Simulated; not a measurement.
# Charge state +1 of P_Zn in ZnO (P6_3mc)

One charge state (+1) of a substitutional impurity in ZnO (P6_3mc), run in a cell of 72 host atoms with 1 Zn taken out and 1 P put in.

Program: an electronic-structure code. Level of theory: plane-wave PAW DFT, r2SCAN; relaxation and single points of a defect supercell at fixed charge in a uniform background. Results are calculated unless marked as measured.

## 1. The starting structure

The cell holds 72 atoms: 35 Zn, 36 O and 1 P. Its edges and angles: a = 9.705 Å, b = 9.705 Å, c = 10.424 Å, α = 90.0°, β = 90.0°, γ = 120.0°. It derives from ZnO (space group P6_3mc). Nearest the centre at fractional (0.444, 0.556, 0.500): P38 at 0.00 Å, O11 at 1.97 Å, O43 at 1.97 Å, O35 at 1.97 Å, O40 at 1.98 Å, Zn9 at 3.21 Å, Zn41 at 3.21 Å, Zn13 at 3.21 Å. The cell carries charge +1.

The host's dielectric constants go in as inputs: (5.30, 5.30, 5.34) for the electrons alone, (10.07, 10.07, 10.93) with the ions, from a response run on this crystal (DFPT, PBEsol) at that run's own cell.

The cell's shortest repeat is 9.7 Å.

## 2. Relaxing the atoms, r2SCAN

Random displacements of about 0.05 Å break the site symmetry at the start, so that the relaxation can reach a distorted minimum if there is one. Forces are taken at one point at (¼, ¼, ¼). The cell holds 1 electron fewer than the neutral one, with a uniform background that keeps it neutral on the whole.

File qp1.relax/input.yaml:

```yaml
crystal:
  lattice:
    - [9.70468648, 0.0, 0.0]
    - [-4.85234324, 8.40450503, 0.0]
    - [0.0, 0.0, 10.424417]
  atoms:
    - { symbol: Zn, position: [0.22222222, 0.11111111, 0.25020876] }
    - { symbol: Zn, position: [0.11111111, 0.22222222, 0.00020876] }
    - { symbol: O, position: [0.22222222, 0.11111111, 0.43994624] }
    - { symbol: O, position: [0.11111111, 0.22222222, 0.18994624] }
    - { symbol: Zn, position: [0.22222222, 0.11111111, 0.75020876] }
    - { symbol: Zn, position: [0.11111111, 0.22222222, 0.50020876] }
    - { symbol: O, position: [0.22222222, 0.11111111, 0.93994624] }
    - { symbol: O, position: [0.11111111, 0.22222222, 0.68994624] }
    - { symbol: Zn, position: [0.22222222, 0.44444444, 0.25020876] }
    - { symbol: Zn, position: [0.11111111, 0.55555556, 0.00020876] }
    - { symbol: O, position: [0.22222222, 0.44444444, 0.43994624] }
    - { symbol: O, position: [0.11111111, 0.55555556, 0.18994624] }
    - { symbol: Zn, position: [0.22222222, 0.44444444, 0.75020876] }
    - { symbol: Zn, position: [0.11111111, 0.55555556, 0.50020876] }
    - { symbol: O, position: [0.22222222, 0.44444444, 0.93994624] }
    - { symbol: O, position: [0.11111111, 0.55555556, 0.68994624] }
    - { symbol: Zn, position: [0.22222222, 0.77777778, 0.25020876] }
    - { symbol: Zn, position: [0.11111111, 0.88888889, 0.00020876] }
    - { symbol: O, position: [0.22222222, 0.77777778, 0.43994624] }
    - { symbol: O, position: [0.11111111, 0.88888889, 0.18994624] }
    - { symbol: Zn, position: [0.22222222, 0.77777778, 0.75020876] }
    - { symbol: Zn, position: [0.11111111, 0.88888889, 0.50020876] }
    - { symbol: O, position: [0.22222222, 0.77777778, 0.93994624] }
    - { symbol: O, position: [0.11111111, 0.88888889, 0.68994624] }
    - { symbol: Zn, position: [0.55555556, 0.11111111, 0.25020876] }
    - { symbol: Zn, position: [0.44444444, 0.22222222, 0.00020876] }
    - { symbol: O, position: [0.55555556, 0.11111111, 0.43994624] }
    - { symbol: O, position: [0.44444444, 0.22222222, 0.18994624] }
    - { symbol: Zn, position: [0.55555556, 0.11111111, 0.75020876] }
    - { symbol: Zn, position: [0.44444444, 0.22222222, 0.50020876] }
    - { symbol: O, position: [0.55555556, 0.11111111, 0.93994624] }
    - { symbol: O, position: [0.44444444, 0.22222222, 0.68994624] }
    - { symbol: Zn, position: [0.55555556, 0.44444444, 0.25020876] }
    - { symbol: Zn, position: [0.44444444, 0.55555556, 0.00020876] }
    - { symbol: O, position: [0.55555556, 0.44444444, 0.43994624] }
    - { symbol: O, position: [0.44444444, 0.55555556, 0.18994624] }
    - { symbol: Zn, position: [0.55555556, 0.44444444, 0.75020876] }
    - { symbol: P, position: [0.44444444, 0.55555556, 0.50020876] }
    - { symbol: O, position: [0.55555556, 0.44444444, 0.93994624] }
    - { symbol: O, position: [0.44444444, 0.55555556, 0.68994624] }
    - { symbol: Zn, position: [0.55555556, 0.77777778, 0.25020876] }
    - { symbol: Zn, position: [0.44444444, 0.88888889, 0.00020876] }
    - { symbol: O, position: [0.55555556, 0.77777778, 0.43994624] }
    - { symbol: O, position: [0.44444444, 0.88888889, 0.18994624] }
    - { symbol: Zn, position: [0.55555556, 0.77777778, 0.75020876] }
    - { symbol: Zn, position: [0.44444444, 0.88888889, 0.50020876] }
    - { symbol: O, position: [0.55555556, 0.77777778, 0.93994624] }
    - { symbol: O, position: [0.44444444, 0.88888889, 0.68994624] }
    - { symbol: Zn, position: [0.88888889, 0.11111111, 0.25020876] }
    - { symbol: Zn, position: [0.77777778, 0.22222222, 0.00020876] }
    - { symbol: O, position: [0.88888889, 0.11111111, 0.43994624] }
    - { symbol: O, position: [0.77777778, 0.22222222, 0.18994624] }
    - { symbol: Zn, position: [0.88888889, 0.11111111, 0.75020876] }
    - { symbol: Zn, position: [0.77777778, 0.22222222, 0.50020876] }
    - { symbol: O, position: [0.88888889, 0.11111111, 0.93994624] }
    - { symbol: O, position: [0.77777778, 0.22222222, 0.68994624] }
    - { symbol: Zn, position: [0.88888889, 0.44444444, 0.25020876] }
    - { symbol: Zn, position: [0.77777778, 0.55555556, 0.00020876] }
    - { symbol: O, position: [0.88888889, 0.44444444, 0.43994624] }
    - { symbol: O, position: [0.77777778, 0.55555556, 0.18994624] }
    - { symbol: Zn, position: [0.88888889, 0.44444444, 0.75020876] }
    - { symbol: Zn, position: [0.77777778, 0.55555556, 0.50020876] }
    - { symbol: O, position: [0.88888889, 0.44444444, 0.93994624] }
    - { symbol: O, position: [0.77777778, 0.55555556, 0.68994624] }
    - { symbol: Zn, position: [0.88888889, 0.77777778, 0.25020876] }
    - { symbol: Zn, position: [0.77777778, 0.88888889, 0.00020876] }
    - { symbol: O, position: [0.88888889, 0.77777778, 0.43994624] }
    - { symbol: O, position: [0.77777778, 0.88888889, 0.18994624] }
    - { symbol: Zn, position: [0.88888889, 0.77777778, 0.75020876] }
    - { symbol: Zn, position: [0.77777778, 0.88888889, 0.50020876] }
    - { symbol: O, position: [0.88888889, 0.77777778, 0.93994624] }
    - { symbol: O, position: [0.77777778, 0.88888889, 0.68994624] }
  host:
    repeats: [3, 3, 2]
    atoms:
      - { symbol: Zn, position: [0.66666667, 0.33333333, 0.50041752] }
      - { symbol: Zn, position: [0.33333333, 0.66666667, 0.00041752] }
      - { symbol: O, position: [0.66666667, 0.33333333, 0.87989248] }
      - { symbol: O, position: [0.33333333, 0.66666667, 0.37989248] }
total_charge: 1
basis:
  ecutwfc: 500
  xc_grid: 2
hamiltonian:
  xc: r2scan
  pseudopotentials: { kind: paw, paw: { folder: soft_1 } }
kpoints:
  mp_grid: { grid: [1, 1, 1], shift: [0.25, 0.25, 0.25] }
scf:
  occupations: { method: fixed }
  max_iter: 60
output:
  forces: true
  charged_corrections:
    epsilon: [5.3, 5.3, 5.34]
    static_epsilon: [10.07, 10.07, 10.93]
    defect_position: [0.444444, 0.555556, 0.500209]
relax:
  f_tol: 0.02
  max_steps: 80
  random_displacement: { amplitude: 0.05, seed: 4729 }
checkpoint:
  write: "../qp1.relax.run"
  compress: false
  write_wavefunctions: true
  write_every: 100000
```

The run is started by

```console
> dft run input.yaml --threads 4 --pin off --max-ram 15073MiB --backend cpu --events-out ev --progress --plain --runs-dir out
```

Numbers of over 12 decimals in the logs are rounded to 6 here.

The log of the run:

```text
[... repeated set-up lines and file paths are left out, and long positions are rounded to six places ...]
Engine: dft, aarch64-unknown-linux-gnu
Pseudopotentials: kind: paw
Pseudopotential: Zn, paw, valence charge 12, recommended cutoff 500 eV (meta_gga), soft_1/Zn.paw
Pseudopotential: O, paw, valence charge 6, recommended cutoff 500 eV (meta_gga), soft_1/O.paw
Pseudopotential: P, paw, valence charge 5, recommended cutoff 500 eV (meta_gga), soft_1/P.paw
Functional definition: r2SCAN
  parameter k0 = 0.174
  parameter k1 = 0.065
  parameter a1 = 4.9479
  exchange = r2scan_x(k0 = k0, k1 = k1, a1 = a1)
  correlation = r2scan_c
Crystal: 72 atoms, lattice volume = 850.248 Å³
Basis set: ecut = 500 eV, 21561 PW (Γ), exchange–correlation on 144×144×160 points (8 copies of the dense FFT grid, shifted against one another)
Bands: 392, of which v1, the nominal top of the filled ones, is band 320 counted from 1 (319 counted from 0)
Symmetry: 1 space group operations
k-points: 1
Non-local potential: Zn, projectors of the file, l = 0: 2, l = 1: 2, l = 2: 3, l = 3: 1
Non-local potential: O, projectors of the file, l = 0: 2, l = 1: 2, l = 2: 1
Non-local potential: P, projectors of the file, l = 0: 2, l = 1: 2, l = 2: 1
PAW form: soft (Blöchl's): semilocal exchange-correlation on the pseudo side does not see the compensation charge
PAW frozen core: Zn, regenerated for the run's functional (the file was generated under x = pbe(κ = 0.804, μ = 0.219515), c = pbe(β = 0.066725))
PAW frozen core: O, regenerated for the run's functional (the file was generated under x = pbe(κ = 0.804, μ = 0.219515), c = pbe(β = 0.066725))
PAW frozen core: P, regenerated for the run's functional (the file was generated under x = pbe(κ = 0.804, μ = 0.219515), c = pbe(β = 0.066725))
PAW one-centre angular grid: Zn, 590 points (default); XC on 160 Gauss nodes
PAW one-centre angular grid: O, 302 points (default); XC on 160 Gauss nodes
PAW one-centre angular grid: P, 302 points (default); XC on 160 Gauss nodes
Initial density: superposition of atomic densities (chi_scale 0.1, normalization cell, long waves kept (reshape's long-wave potential 0.29 eV rms))
Initial wavefunctions: pseudopotential atomic-orbital guess
Functional: x = r2scan, c = r2scan; τ floored in thin density (d = 2e-4 eV/Å³)
SCF iter   1: F=—  HF=-137680.481926 eV  |F-HF|=—  |Δ(HF+E_count)|=         —  Δρ=1.33e-1  dr2=9.93e1  dr2_τ=1.75e0  ethr=3.10e-3  ⟨swp⟩=5.0  Hψ=1749  notcnv=0  defer=70
preconditioner: auto → Resta (q_TF=auto, 2.602 Å⁻¹)  ε∞=5.6  [insulator: Δε(μ)=0.641 eV  Ē_g=14.957 eV  n_scr=242 (ndim 8)  ℏωp=32.2 eV  f_vac=0.000  ε∞_Penn≈5.6]
SCF iter   2: F=—  HF=-137656.618243 eV  |F-HF|=—  |Δ(HF+E_count)|=    2.39e1  Δρ=3.33e-2  dr2=9.07e0  dr2_τ=5.40e-1  ethr=3.10e-3  ⟨swp⟩=3.0  Hψ=722  notcnv=0  defer=69
SCF iter   3: F=—  HF=-137655.013615 eV  |F-HF|=—  |Δ(HF+E_count)|=    1.60e0  Δρ=2.21e-2  dr2=3.75e0  dr2_τ=1.11e-1  ethr=1.42e-3  ⟨swp⟩=2.0  Hψ=756  notcnv=0  defer=69
SCF iter   4: F=—  HF=-137654.913733 eV  |F-HF|=—  |Δ(HF+E_count)|=   9.99e-2  Δρ=8.70e-3  dr2=3.71e-1  dr2_τ=1.33e-2  ethr=5.86e-4  ⟨swp⟩=3.0  Hψ=710  notcnv=0  defer=70
SCF iter   5: F=—  HF=-137655.171201 eV  |F-HF|=—  |Δ(HF+E_count)|=   2.57e-1  Δρ=2.30e-3  dr2=5.13e-2  dr2_τ=3.39e-3  ethr=5.79e-5  ⟨swp⟩=3.0  Hψ=713  notcnv=0  defer=70
SCF iter   6: F=—  HF=-137655.167072 eV  |F-HF|=—  |Δ(HF+E_count)|=   4.13e-3  Δρ=1.45e-3  dr2=1.22e-2  dr2_τ=1.04e-3  ethr=8.01e-6  ⟨swp⟩=3.0  Hψ=654  notcnv=0  defer=70
SCF iter   7: F=—  HF=-137655.165686 eV  |F-HF|=—  |Δ(HF+E_count)|=   1.39e-3  Δρ=6.53e-4  dr2=2.46e-3  dr2_τ=1.03e-4  ethr=1.91e-6  ⟨swp⟩=3.0  Hψ=652  notcnv=0  defer=70
SCF iter   8: F=—  HF=-137655.167412 eV  |F-HF|=—  |Δ(HF+E_count)|=   1.73e-3  Δρ=2.66e-4  dr2=3.89e-4  dr2_τ=3.65e-5  ethr=3.84e-7  ⟨swp⟩=2.0  Hψ=651  notcnv=0  defer=70
SCF iter   9: F=—  HF=-137655.167322 eV  |F-HF|=—  |Δ(HF+E_count)|=   9.03e-5  Δρ=8.94e-5  dr2=5.57e-5  dr2_τ=4.07e-6  ethr=6.07e-8  ⟨swp⟩=2.0  Hψ=646  notcnv=0  defer=70
SCF iter  10: F=-137655.167316 eV  HF=-137655.167321 eV  |F-HF|=4.98e-6  |Δ(HF+E_count)|=   6.92e-7  Δρ=3.67e-5  dr2=9.27e-6  dr2_τ=7.44e-7  ethr=1.56e-9  ⟨swp⟩=5.0  Hψ=1638  notcnv=0
SCF 1 converged in 10 iterations: F = -137655.167316 eV  dr2 = 9.27e-6
  greatest PAW one-centre occupation: 0.987 electrons in one spin orbital (limit 2), on the Zn atom at site 32 (counted from 0), in its partial waves of l = 2
relax step   1: F+E_penalty+E_count = -137655.16731601 eV  Δ(F+E_penalty+E_count) = +0.000e0 eV  max|allowed force component| = 1.335e0 eV/Å  Δτ_max = 0.0000 Å  (10 SCF iters, dr2 threshold 1.00e-5 eV, accepted)
[... the SCF cycles and remarks between the steps are left out from here to the last step ...]
relax step   2: F+E_penalty+E_count = -137655.92673819 eV  Δ(F+E_penalty+E_count) = -7.594e-1 eV  max|allowed force component| = 9.508e-1 eV/Å  Δτ_max = 0.0391 Å  (6 SCF iters, dr2 threshold 1.00e-4 eV, accepted)
relax step   3: F+E_penalty+E_count = -137656.75801780 eV  Δ(F+E_penalty+E_count) = -8.313e-1 eV  max|allowed force component| = 1.308e0 eV/Å  Δτ_max = 0.2000 Å  (7 SCF iters, dr2 threshold 5.65e-5 eV, accepted)
relax step   4: F+E_penalty+E_count = -137657.36491449 eV  Δ(F+E_penalty+E_count) = -6.069e-1 eV  max|allowed force component| = 1.064e0 eV/Å  Δτ_max = 0.1933 Å  (7 SCF iters, dr2 threshold 1.00e-4 eV, accepted)
relax step   5: F+E_penalty+E_count = -137657.62269604 eV  Δ(F+E_penalty+E_count) = -2.578e-1 eV  max|allowed force component| = 1.465e0 eV/Å  Δτ_max = 0.1957 Å  (7 SCF iters, dr2 threshold 1.00e-4 eV, accepted)
relax step   6: F+E_penalty+E_count = -137657.97397474 eV  Δ(F+E_penalty+E_count) = -3.513e-1 eV  max|allowed force component| = 3.201e-1 eV/Å  Δτ_max = 0.2000 Å  (7 SCF iters, dr2 threshold 1.00e-4 eV, accepted)
relax step   7: F+E_penalty+E_count = -137658.07127878 eV  Δ(F+E_penalty+E_count) = -9.730e-2 eV  max|allowed force component| = 1.812e-1 eV/Å  Δτ_max = 0.2000 Å  (7 SCF iters, dr2 threshold 6.40e-6 eV, accepted)
relax step   8: F+E_penalty+E_count = -137657.95684003 eV  Δ(F+E_penalty+E_count) = +1.144e-1 eV  max|allowed force component| = 5.795e-1 eV/Å  Δτ_max = 0.1332 Å  (8 SCF iters, dr2 threshold 2.05e-6 eV, rejected (line search))
relax step   9: F+E_penalty+E_count = -137658.08489720 eV  Δ(F+E_penalty+E_count) = -1.362e-2 eV  max|allowed force component| = 4.492e-2 eV/Å  Δτ_max = 0.0471 Å  (9 SCF iters, accepted)
relax step  10: F+E_penalty+E_count = -137658.08574857 eV  Δ(F+E_penalty+E_count) = -8.514e-4 eV  max|allowed force component| = 2.879e-2 eV/Å  Δτ_max = 0.0074 Å  (7 SCF iters, accepted)
SCF iter   1: F=—  HF=-137658.085007 eV  |F-HF|=—  |Δ(HF+E_count)|=         —  Δρ=1.75e-4  dr2=1.26e-4  dr2_τ=6.78e-4  ethr=1.65e-7  ⟨swp⟩=5.0  Hψ=885  notcnv=0  defer=70
SCF iter   2: F=—  HF=-137658.085117 eV  |F-HF|=—  |Δ(HF+E_count)|=   1.10e-4  Δρ=9.32e-5  dr2=3.20e-5  dr2_τ=1.01e-6  ethr=1.97e-8  ⟨swp⟩=2.0  Hψ=747  notcnv=0  defer=68
SCF iter   3: F=—  HF=-137658.085801 eV  |F-HF|=—  |Δ(HF+E_count)|=   6.84e-4  Δρ=2.08e-5  dr2=2.68e-6  dr2_τ=3.41e-7  ethr=5.00e-9  ⟨swp⟩=2.0  Hψ=646  notcnv=0  defer=68
SCF iter   4: F=—  HF=-137658.085801 eV  |F-HF|=—  |Δ(HF+E_count)|=   1.02e-7  Δρ=9.28e-6  dr2=5.61e-7  dr2_τ=6.03e-8  ethr=4.19e-10  ⟨swp⟩=3.0  Hψ=647  notcnv=0  defer=68
SCF iter   5: F=—  HF=-137658.085801 eV  |F-HF|=—  |Δ(HF+E_count)|=   3.82e-8  Δρ=3.19e-6  dr2=1.00e-7  dr2_τ=2.49e-9  ethr=8.77e-11  ⟨swp⟩=3.0  Hψ=748  notcnv=0  defer=68
SCF iter   6: F=-137658.085801 eV  HF=-137658.085801 eV  |F-HF|=3.95e-8  |Δ(HF+E_count)|=   1.93e-8  Δρ=2.34e-6  dr2=3.32e-8  dr2_τ=1.83e-9  ethr=1.56e-11  ⟨swp⟩=5.0  Hψ=1424  notcnv=0
SCF 11 converged in 6 iterations: F = -137658.085801 eV  dr2 = 3.32e-8
relax step  11: F+E_penalty+E_count = -137658.08580102 eV  Δ(F+E_penalty+E_count) = -5.245e-5 eV  max|allowed force component| = 1.004e-2 eV/Å  Δτ_max = 0.0020 Å  (6 SCF iters, accepted)
NSCF: frozen V_eff on 1 k-points
the band table was solved once a step of the walk had ended and its energy, with any forces and stress, was formed, with the checks that follow a solve (1508 applications of the Hamiltonian). They found nothing against the state; [...]
iter 1 solved again at ethr=5.17e-12 eV; its pass at ethr=3.10e-3 eV (dr2=3.31e-8 eV) is discarded
SCF iter   1: F=—  HF=-137658.085801 eV  |F-HF|=—  |Δ(HF+E_count)|=         —  Δρ=2.34e-6  dr2=3.31e-8  dr2_τ=1.83e-9  ethr=5.17e-12  ⟨swp⟩=3.0  Hψ=1409  notcnv=0
SCF iter   2: F=-137658.085801 eV  HF=-137658.085801 eV  |F-HF|=3.35e-9  |Δ(HF+E_count)|=   1.08e-8  Δρ=7.53e-7  dr2=6.11e-9  dr2_τ=4.27e-10  ethr=5.17e-12  ⟨swp⟩=4.0  Hψ=1138  notcnv=0
SCF 12 converged in 2 iterations: F = -137658.085801 eV  dr2 = 6.11e-9
NSCF: frozen V_eff on 1 k-points
the band table was solved once a step of the walk had ended and its energy, with any forces and stress, was formed, with the checks that follow a solve (1115 applications of the Hamiltonian). They found nothing against the state; [...]
SCF converged after 2 iterations
Free energy (F): -137658.085801 eV
Harris-Foulkes:  -137658.085801 eV  (|F-HF|=3.35e-9)
Internal energy: -137658.085801 eV  (E = F + TS)
E sigma→0 (E₀):  -137658.085801 eV
Fermi energy:    7.495238 eV
--- Per-component energies (eV) ---
  E_band       = 809.271644
  E_kinetic    = 11255.108546
  E_local      = -78903.345588  (includes V_loc(G=0)·N_el)
  E_nonlocal   = 31002.220363
  E_hartree    = 29822.082489
  E_xc         = -5035.602400
  E_vxc        = -5490.041848  (∫ρ·V_xc dr)
  E_paw        = -73646.486043  (= ΣΔE_a)
  E_vpaw       = -17022.223794  (= ΣTr[D̂ρ^β])
  E_aug_tail   = 0.011639  (compensation charges beyond the density's cutoff)
  E_vtau       = 323.377441  (kinetic-family band-sum trace: ∫τ·v_τ [+ j·A + Jᵃ·Aᵃ] dr)
  E_ewald      = -52144.442493
  E_core_change = -7.632313  (= ΣΔE_core)
  E_smearing   = -0.000000  (= −TS)
  E_closure    = -0.000000  (closes the sum)
  E_deformation_potential = 14.138640  (in the stress; not in F)
  Σ components = -137658.085801   (vs F -137658.085801, Δ=0.00e0)
--- Forces (eV/Å), atoms counted from 1 ---
  atom   1  Zn    -0.00042364    -0.00002360    -0.00002027
  atom   2  Zn    -0.00017027    -0.00015961     0.00039451
  [... 6 atoms left out ...]
  atom   9  Zn     0.00113664     0.00039987     0.00064580
  [... 1 atom left out ...]
  atom  11  O      0.00434570    -0.00073053     0.00231244
  [... 1 atom left out ...]
  atom  13  Zn     0.00070510     0.00064143    -0.00162818
  [... 19 atoms left out ...]
  atom  33  Zn    -0.00110038     0.00059876     0.00131735
  [... 1 atom left out ...]
  atom  35  O     -0.00010292    -0.00014896     0.00159084
  [... 2 atoms left out ...]
  atom  38  P     -0.01003605     0.00227762     0.00288938
  [... 1 atom left out ...]
  atom  40  O      0.00303659    -0.00171203    -0.00429681
  atom  41  Zn    -0.00001593    -0.00133536     0.00024477
  [... 1 atom left out ...]
  atom  43  O      0.00291072    -0.00069039     0.00121935
  [... 1 atom left out ...]
  atom  45  Zn    -0.00016727    -0.00120905    -0.00182361
  [... 27 atoms left out ...]
  max |Σ_I F_I| component: 1.06e-2 eV/Å
--- Charged-cell corrections in eV (Makov–Payne, q = +1.000 e, ε = [10.070, 10.070, 10.930]) ---
  F (periodic)     = -137658.085801  (uncorrected; the corrections below are reported, never added to it)
  E_corr1          = +0.209311  (monopole, q²α_M/2ε̄L, of the cell on which ε is isotropic)
  F Makov-Payne    = -137657.876490  (F + E_corr1; no measured alignment; for a localised charge, not one spread in a band: unchecked)
  no potential alignment in this run, which stands beside a crystal: run the host's input off dft write-host-input, and read the two finished runs by dft place-levels (neither reads a slab, a wire or a sheet, whose cell leaves a vacuum)
--- Band table (eV) ---
  k-point 0: bands = ["-14.7633", "-13.2065", "-13.2045", "-12.0606", [... 384 left out ...] "17.4974", "17.5671", "17.6946", "17.7491"]
--- Relaxed structure (11 steps of the walk, 10 accepted, 0 SCFs on fresh bases) ---
  F+E_penalty+E_count = -137658.08580102 eV   max|allowed force component| = 1.004e-2 eV/Å
  atoms:
    - { symbol: Zn, position: [0.224323, 0.112833, 0.249168] }
    - { symbol: Zn, position: [0.108699, 0.223364, 0.003883] }
    [... 6 atoms left out ...]
    - { symbol: Zn, position: [0.225304, 0.448135, 0.246886] }
    [... 1 atom left out ...]
    - { symbol: O, position: [0.261163, 0.473045, 0.459519] }
    [... 1 atom left out ...]
    - { symbol: Zn, position: [0.209475, 0.443076, 0.756343] }
    [... 19 atoms left out ...]
    - { symbol: Zn, position: [0.559774, 0.439915, 0.243804] }
    [... 1 atom left out ...]
    - { symbol: O, position: [0.611128, 0.388470, 0.403884] }
    [... 2 atoms left out ...]
    - { symbol: P, position: [0.446669, 0.552975, 0.508887] }
    [... 1 atom left out ...]
    - { symbol: O, position: [0.432915, 0.566641, 0.666847] }
    - { symbol: Zn, position: [0.551502, 0.774390, 0.246903] }
    [... 1 atom left out ...]
    - { symbol: O, position: [0.526608, 0.738503, 0.459425] }
    [... 1 atom left out ...]
    - { symbol: Zn, position: [0.556569, 0.790215, 0.756381] }
    [... 27 atoms left out ...]
```

Run time: 6.7 min. Hardware: 4 threads of Arm Neoverse V1, shared host; peak memory 2.8 GiB; 26 min of CPU time.

(Continued in part 2 of 2.)

[Logs are printed without paths, hosts, clocks, repeated set-up lines and the standing remarks that a program may print on its own settings, such as how far it seeks lower states.]

[Hosts, paths, dates, database ids (printed as entryN), source tags and the programs' standing remarks are cut or masked in the printed files.]

[A defect's name tells the site on which it was built; relaxed atoms can leave that site.]

[For some hosts the program warned that the k-mesh of the response run may be too coarse for force constants and the static dielectric constant; such warnings are not shown here.]
